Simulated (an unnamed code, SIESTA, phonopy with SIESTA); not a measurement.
# PbF2 (Fluorocronite): converging finite-displacement phonons

Which setting is enough for the force constants of PbF2 (Fluorocronite)?

Calculated with the unnamed code; DFT PBE, scalar-relativistic, plane waves, PAW.

The database entry behind the starting cell differs from later determinations by our own check (0.1 to 0.3 % short, probably kX units), so it need not match the best structure at ambient conditions.

### 1. Starting point

The structure is cubic, space group Fm-3m (No. 225). Conventional cell: a = 5.927 Å, b = 5.927 Å, c = 5.927 Å, α = 90.00°, β = 90.00°, γ = 90.00°. Nearest to Pb lie 8 F at 2.57 Å. F has 4 Pb at 2.57 Å nearest. Farther neighbours and most contacts between anions are not listed.

Structure file:

```cif
data_structure
_symmetry_space_group_name_H-M 'Fm-3m'
_symmetry_Int_Tables_number 225
_cell_length_a 5.9273
_cell_length_b 5.9273
_cell_length_c 5.9273
_cell_angle_alpha 90.000
_cell_angle_beta 90.000
_cell_angle_gamma 90.000
_cell_volume 208.25
loop_
_atom_site_label
_atom_site_type_symbol
_atom_site_symmetry_multiplicity
_atom_site_Wyckoff_symbol
_atom_site_fract_x
_atom_site_fract_y
_atom_site_fract_z
_atom_site_occupancy
Pb1 Pb 4 a 0.00000 0.00000 0.00000 1
F1 F 8 c 0.75000 0.25000 0.75000 1
```

### 2. A first look

A cheap run with smearing and empty bands tells whether the crystal has a gap, which sets the smearing width and the k meshes later on.

File input.yaml:

```yaml
crystal:
  lattice:
    - [-2.96366, 0.0, 2.96366]
    - [0.0, 2.96366, 2.96366]
    - [-2.96366, 2.96366, 0.0]
  atoms:
    - { symbol: Pb, position: [0.0, 0.0, 0.0] }
    - { symbol: F, position: [0.75, 0.75, 0.75] }
    - { symbol: F, position: [0.25, 0.25, 0.25] }
kpoints:
  mp_grid: { grid: [6, 6, 6] }
hamiltonian:
  xc: pbe
scf:
  occupations: { method: gaussian, width: 0.1 }
output:
  forces: true
  stress: true
  eigenvalues: true
```

Launch:

```console
dft run input.yaml --threads 2 --pin off --max-ram 5120MiB --backend cpu --events-out ev --progress --plain --runs-dir out
```

Numbers of over 12 decimals in the logs are rounded to 6 here.

What it wrote:

```text
Engine: dft, aarch64-unknown-linux-gnu
Pseudopotentials: kind: paw
Pseudopotential: Pb, paw, valence charge 14, recommended cutoff 420 eV (normal), Pb.paw
Pseudopotential: F, paw, valence charge 7, recommended cutoff 420 eV (normal), F.paw
Functional definition: PBE
  parameter kappa = 0.804
  parameter beta = 0.066725
  exchange = pbe_x(kappa = kappa, mu = beta*pi^2/3)
  correlation = pbe_c(beta = beta)
Crystal: 3 atoms, lattice volume = 52.061 Å³
Basis set: ecut = 420 eV, 965 PW (Γ), exchange–correlation on 60×60×60 points (8 copies of the dense FFT grid, shifted against one another)
Bands: 18, of which v1, the nominal top of the filled ones, is band 14 counted from 1 (13 counted from 0)
Symmetry: 48 space group operations
Space group: Fm-3m (ITA 225), of the structure as read, at distance tolerance 3.7e-5 Å
k-points: 16 of 216
Non-local potential: Pb, projectors of the file, l = 0: 2, l = 1: 2, l = 2: 2, l = 3: 2
[...]
E_ewald      = -2148.900692
  E_smearing   = -0.000000  (= −TS)
  E_closure    = 0.000000  (closes the sum)
  Σ components = -13524.695874   (vs F -13524.695874, Δ=0.00e0)
--- Forces (eV/Å), atoms counted from 1 ---
  atom   1  Pb     0.00000000    -0.00000000    -0.00000000
  atom   2  F      0.00000000     0.00000000    -0.00000000
  atom   3  F      0.00000000    -0.00000000    -0.00000000
  max |Σ_I F_I| component: 2.31e-17 eV/Å
--- Stress (GPa, compression-positive) ---
        2.684718       0.000000      -0.000000
        0.000000       2.684718      -0.000000
       -0.000000      -0.000000       2.684718
  P = ⅓ Tr σ = 2.6847 GPa (26.847 kbar)
--- Band table (eV; the first three rows and the last of 16) ---
  k-point 0: bands = [... 10 lower, 2.5482, 3.0425, 3.0425, 3.0425, 11.8064, 11.8064, 11.8064, 15.6756]
  k-point 1: bands = [... 10 lower, 2.4948, 3.0005, 3.0005, 3.6894, 11.0053, 12.0244, 12.0244, 17.0767]
  k-point 2: bands = [... 10 lower, 2.3925, 2.9166, 2.9166, 4.6028, 10.2492, 12.4705, 12.4705, 18.2358]
  k-point 15: bands = [... 10 lower, 2.8577, 3.4101, 3.5173, 4.9949, 10.2831, 11.9400, 12.5905, 14.8767]
[key lines of the parts left out:]
SCF converged after 6 iterations
Free energy (F): -13524.695874 eV
Fermi energy:    7.230808 eV
```

It took 1 s on 2 threads of Arm Neoverse N1, shared host; peak memory 0.28 GiB; 1.8 s of CPU time.

Worked out from the results:

| Quantity | Value |
| --- | --- |
| pressure | 2.685 GPa |
| gap on the k-mesh | 4.442 eV |
| volume per atom | 17.35 Å³ |

A gap of 4.4 eV opens on this mesh, so the crystal is taken as an insulator; the start stands at 2.7 GPa.

### 3. Relaxation

Harmonic phonons need atoms free of forces, and the cell at zero pressure is wanted, so the reference level first brings cell and atoms to rest.

input.yaml, the sections that differ from step 2:

```yaml
scf:
  occupations: { method: gaussian, width: 0.02 }
output:
  forces: true
  stress: true
  eigenvalues: true
  write_density: true
  write_potential: true
  elf: true
  volumetric_format: npy
relax:
  adjacent_minimum: "off"
  f_tol: 0.005
  max_steps: 80
  cell: { stress_tol: 0.05 }
# crystal, kpoints, hamiltonian: as in step 2
```

What it wrote:

```text
[...]
Crystal: 3 atoms, lattice volume = 52.061 Å³
Basis set: ecut = 420 eV, 965 PW (Γ), exchange–correlation on 60×60×60 points (8 copies of the dense FFT grid, shifted against one another)
Bands: 18, of which v1, the nominal top of the filled ones, is band 14 counted from 1 (13 counted from 0)
Symmetry: 48 space group operations
[...]
k-points: 16 of 216
[...]
SCF iter   1: F=—  HF=-13524.696087 eV  |F-HF|=—  |Δ(HF+E_count)|=         —  Δρ=4.62e-4  dr2=4.51e-5  ethr=1.77e-3  ⟨swp⟩=6.0  Hψ=1421  notcnv=0
[...]
SCF iter   6: F=-13524.695874 eV  HF=-13524.695874 eV  |F-HF|=3.49e-9  |Δ(HF+E_count)|=   1.00e-7  Δρ=2.08e-6  dr2=9.77e-10  ethr=3.57e-10  ⟨swp⟩=8.8  Hψ=1902  notcnv=0
SCF 1 converged in 6 iterations: F = -13524.695874 eV  dr2 = 9.77e-10
[...]
relax step   1: F+E_penalty+E_count = -13524.69587416 eV  Δ(F+E_penalty+E_count) = +0.000e0 eV  max|allowed force component| = 2.005e-17 eV/Å  Δτ_max = 0.0000 Å  P = +2.685 GPa  Ω = 52.061 Å³  (6 SCF iters, dr2 threshold 1.00e-7 eV, accepted)
[...]
relax step   2: F+E_penalty+E_count = -13524.69054123 eV  Δ(F+E_penalty+E_count) = +5.333e-3 eV  max|allowed force component| = 6.630e-17 eV/Å  Δτ_max = 0.0000 Å  P = -2.081 GPa  Ω = 55.392 Å³  energy of the carried Pulay correction = -9.336e-3 eV  (6 SCF iters, dr2 threshold 3.00e-7 eV, accepted)
[...]
relax step   4: F+E_penalty+E_count = -13524.70525220 eV  Δ(F+E_penalty+E_count) = -1.894e-4 eV  max|allowed force component| = 6.630e-17 eV/Å  Δτ_max = 0.0000 Å  P = -0.002 GPa  Ω = 53.825 Å³  energy of the carried Pulay correction = -5.017e-3 eV  (5 SCF iters, dr2 threshold 1.96e-8 eV, accepted)
[...]
relax step   6: F+E_penalty+E_count = -13524.71163879 eV  Δ(F+E_penalty+E_count) = +3.435e-4 eV  max|allowed force component| = 8.018e-17 eV/Å  Δτ_max = 0.0000 Å  P = +0.020 GPa  Ω = 54.000 Å³  energy of the carried Pulay correction = -4.885e-4 eV  (5 SCF iters, dr2 threshold 1.52e-7 eV, accepted)
[...]
relax step   7: F+E_penalty+E_count = -13524.71171568 eV  Δ(F+E_penalty+E_count) = -7.689e-5 eV  max|allowed force component| = 6.630e-17 eV/Å  Δτ_max = 0.0000 Å  P = +0.026 GPa  Ω = 54.000 Å³  stress off target by 2.63e-2 GPa  SCF on the basis re-selected at this cell (its energy is not comparable with the rows above)  (5 SCF iters)
[...]
SCF converged after 5 iterations
Free energy (F): -13524.711716 eV
[...]
Internal energy: -13524.711716 eV  (E = F + TS)
E sigma→0 (E₀):  -13524.711716 eV
Fermi energy:    6.682848 eV
[...]
--- Stress (GPa, compression-positive) ---
        0.026276      -0.000000      -0.000000
        0.000000       0.026276       0.000000
       -0.000000       0.000000       0.026276
  P = ⅓ Tr σ = 0.0263 GPa (0.263 kbar)
--- Band table (eV; the first three rows and the last of 16) ---
  k-point 0: bands = [... 10 lower, 2.2284, 2.7145, 2.7145, 2.7145, 11.2121, 11.2121, 11.2121, 15.0248]
  k-point 1: bands = [... 10 lower, 2.1825, 2.6725, 2.6725, 3.2865, 10.4368, 11.4128, 11.4128, 16.3770]
  k-point 2: bands = [... 10 lower, 2.0934, 2.5879, 2.5879, 4.1106, 9.6969, 11.8212, 11.8212, 17.5510]
  k-point 15: bands = [... 10 lower, 2.5343, 3.0664, 3.1597, 4.4428, 9.7006, 11.2949, 11.9592, 14.3326]
--- Relaxed structure (5 steps of the walk, 5 accepted, 2 SCFs on fresh bases) ---
  F+E_penalty+E_count = -13524.71171568 eV   max|allowed force component| = 6.630e-17 eV/Å   (the final SCF, on the basis selected at the relaxed cell)
  cell:  # Å, volume = 54.0000 Å³
    - [-2.999999, 0, 2.999999]
    - [0, 2.999999, 2.999999]
    - [-2.999999, 2.999999, 0]
  atoms:
    - { symbol: Pb, position: [0, 0, 0] }
    - { symbol: F, position: [0.75, 0.75, 0.75] }
    - { symbol: F, position: [0.25, 0.25, 0.25] }
```

Elapsed: 7.7 s, on 2 threads; peak memory 0.3 GiB.

Relaxation path:

| step | energy less that of the first step (eV) | largest force component (eV/Å) | pressure (GPa) | volume (Å³) |
| --- | --- | --- | --- | --- |
| 1 | 0.0000 | 0.0000 | 2.68 | 52.06 |
| 2 | 0.0053 | 0.0000 | -2.08 | 55.39 |
| 3 | -0.0092 | 0.0000 | -0.09 | 53.89 |
| 4 | -0.0094 | 0.0000 | 0.00 | 53.83 |
| 5* | -0.0161 | 0.0000 | 0.25 | 53.83 |
| 6 | -0.0158 | 0.0000 | 0.02 | 54.00 |
| 7* | -0.0158 | 0.0000 | 0.03 | 54.00 |

Relaxation steps marked * repeat the geometry before them on a plane-wave basis chosen anew for their cell, so energy and pressure can jump there.

Forces are held to the 48 operations that the run works with; a distortion that breaks them can't arise in this run.

| conventional cell, symmetrised | before | after | change |
| --- | --- | --- | --- |
| a (Å) | 5.927 | 6.000 | +1.2 % |
| b (Å) | 5.927 | 6.000 | +1.2 % |
| c (Å) | 5.927 | 6.000 | +1.2 % |
| volume (Å³/atom) | 17.35 | 18.00 | +3.7 % |

Final coordinates:

```cif
data_structure
_symmetry_space_group_name_H-M 'P 1'
_symmetry_Int_Tables_number 1
_cell_length_a 4.2426
_cell_length_b 4.2426
_cell_length_c 4.2426
_cell_angle_alpha 60.000
_cell_angle_beta 60.000
_cell_angle_gamma 60.000
_cell_volume 54.00
loop_
_atom_site_label
_atom_site_type_symbol
_atom_site_fract_x
_atom_site_fract_y
_atom_site_fract_z
_atom_site_occupancy
Pb1 Pb 0.00000 0.00000 0.00000 1
F2 F 0.75000 0.75000 0.75000 1
F3 F 0.25000 0.25000 0.25000 1
```

Worked out from the results:

```
pressure          : 0.02628 GPa
gap on the k-mesh : 4.433 eV
volume per atom   : 18.00 Å³
```

### 4. Tight relaxation

Linear response wants forces and stress near zero, so the relaxation is tightened. Mesh or smearing change with it, which can move the cell a little.

File input.yaml:

```yaml
crystal:
  lattice:
    - [-2.9999991638, 0.0, 2.9999991638]
    - [0.0, 2.9999991638, 2.9999991638]
    - [-2.9999991638, 2.9999991638, 0.0]
  atoms:
    - { symbol: Pb, position: [0.0, 0.0, 0.0] }
    - { symbol: F, position: [0.75, 0.75, 0.75] }
    - { symbol: F, position: [0.25, 0.25, 0.25] }
kpoints:
  mp_grid: { grid: [6, 6, 6] }
hamiltonian:
  xc: pbe
scf:
  occupations: { method: fixed }
output:
  forces: true
  stress: true
  eigenvalues: true
relax:
  adjacent_minimum: "off"
  f_tol: 0.001
  max_steps: 60
  cell: { stress_tol: 0.01 }
```

What it wrote:

```text
[...]
Crystal: 3 atoms, lattice volume = 54.000 Å³
Basis set: ecut = 420 eV, 1067 PW (Γ), exchange–correlation on 60×60×60 points (8 copies of the dense FFT grid, shifted against one another)
Bands: 18, of which v1, the nominal top of the filled ones, is band 14 counted from 1 (13 counted from 0)
Symmetry: 48 space group operations
[...]
k-points: 16 of 216
[...]
SCF iter   1: F=—  HF=-13524.712673 eV  |F-HF|=—  |Δ(HF+E_count)|=         —  Δρ=5.02e-4  dr2=6.32e-5  ethr=1.77e-3  ⟨swp⟩=4.8  Hψ=1227  notcnv=0  defer=26
[...]
SCF iter   6: F=-13524.711716 eV  HF=-13524.711716 eV  |F-HF|=4.91e-10  |Δ(HF+E_count)|=   1.14e-7  Δρ=4.09e-6  dr2=3.73e-9  ethr=3.57e-10  ⟨swp⟩=8.8  Hψ=1419  notcnv=0
SCF 1 converged in 6 iterations: F = -13524.711716 eV  dr2 = 3.73e-9
[...]
relax step   1: F+E_penalty+E_count = -13524.71171568 eV  Δ(F+E_penalty+E_count) = +0.000e0 eV  max|allowed force component| = 1.079e-17 eV/Å  Δτ_max = 0.0000 Å  P = +0.026 GPa  Ω = 54.000 Å³  (6 SCF iters, dr2 threshold 1.00e-7 eV, accepted)
[...]
relax step   2: F+E_penalty+E_count = -13524.71160933 eV  Δ(F+E_penalty+E_count) = +1.063e-4 eV  max|allowed force component| = 8.018e-17 eV/Å  Δτ_max = 0.0000 Å  P = -0.024 GPa  Ω = 54.037 Å³  energy of the carried Pulay correction = -1.066e-4 eV  (5 SCF iters, dr2 threshold 1.74e-9 eV, accepted)
[...]
relax step   4: F+E_penalty+E_count = -13524.71184980 eV  Δ(F+E_penalty+E_count) = -1.880e-4 eV  max|allowed force component| = 6.785e-17 eV/Å  Δτ_max = 0.0000 Å  P = +0.003 GPa  Ω = 54.019 Å³  stress off target by 2.97e-3 GPa  SCF on the basis re-selected at this cell (its energy is not comparable with the rows above)  (6 SCF iters)
[...]
SCF converged after 6 iterations
Free energy (F): -13524.711850 eV
[...]
Internal energy: -13524.711850 eV  (E = F + TS)
E sigma→0 (E₀):  -13524.711850 eV
Fermi energy:    4.461431 eV
[...]
--- Stress (GPa, compression-positive) ---
        0.002968      -0.000000      -0.000000
       -0.000000       0.002968       0.000000
       -0.000000       0.000000       0.002968
  P = ⅓ Tr σ = 0.0030 GPa (0.030 kbar)
--- Band table (eV; the first three rows and the last of 16) ---
  k-point 0: bands = [... 10 lower, 2.2253, 2.7113, 2.7113, 2.7113, 11.2064, 11.2064, 11.2064, 15.0185]
  k-point 1: bands = [... 10 lower, 2.1795, 2.6693, 2.6693, 3.2827, 10.4312, 11.4069, 11.4069, 16.3702]
  k-point 2: bands = [... 10 lower, 2.0906, 2.5848, 2.5848, 4.1059, 9.6915, 11.8149, 11.8149, 17.5443]
  k-point 15: bands = [... 10 lower, 2.5312, 3.0631, 3.1563, 4.4376, 9.6949, 11.2886, 11.9530, 14.3274]
--- Relaxed structure (3 steps of the walk, 3 accepted, 1 SCFs on fresh bases) ---
[...]
cell:  # Å, volume = 54.0195 Å³
    - [-3.000360, 0, 3.000360]
    - [0, 3.000360, 3.000360]
    - [-3.000360, 3.000360, 0]
  atoms:
    - { symbol: Pb, position: [0, 0, 0] }
    - { symbol: F, position: [0.750000, 0.750000, 0.750000] }
    - { symbol: F, position: [0.25, 0.25, 0.25] }
```

Elapsed: 4.1 s, on 2 threads; peak memory 0.29 GiB.

Little changed from the start: no atom moved by 0.005 Å and no cell edge by 0.1 %.

Worked out from the results:

| Item | Value |
| --- | --- |
| pressure | 0.002968 GPa |
| gap on the k-mesh | 4.432 eV |
| volume per atom | 18.01 Å³ |

The pressure is down to 0.003 GPa, small enough for phonons.

[end of part 1 of 2]

[Host names and launcher messages were left out of these logs when they were recorded.]

[Logs are printed without paths, hosts, clocks, repeated set-up lines and the standing remarks that a program may print on its own settings, such as how far it seeks lower states.]

[Hosts, paths, dates, database ids (printed as entryN), source tags and the programs' standing remarks are cut or masked in the printed files.]
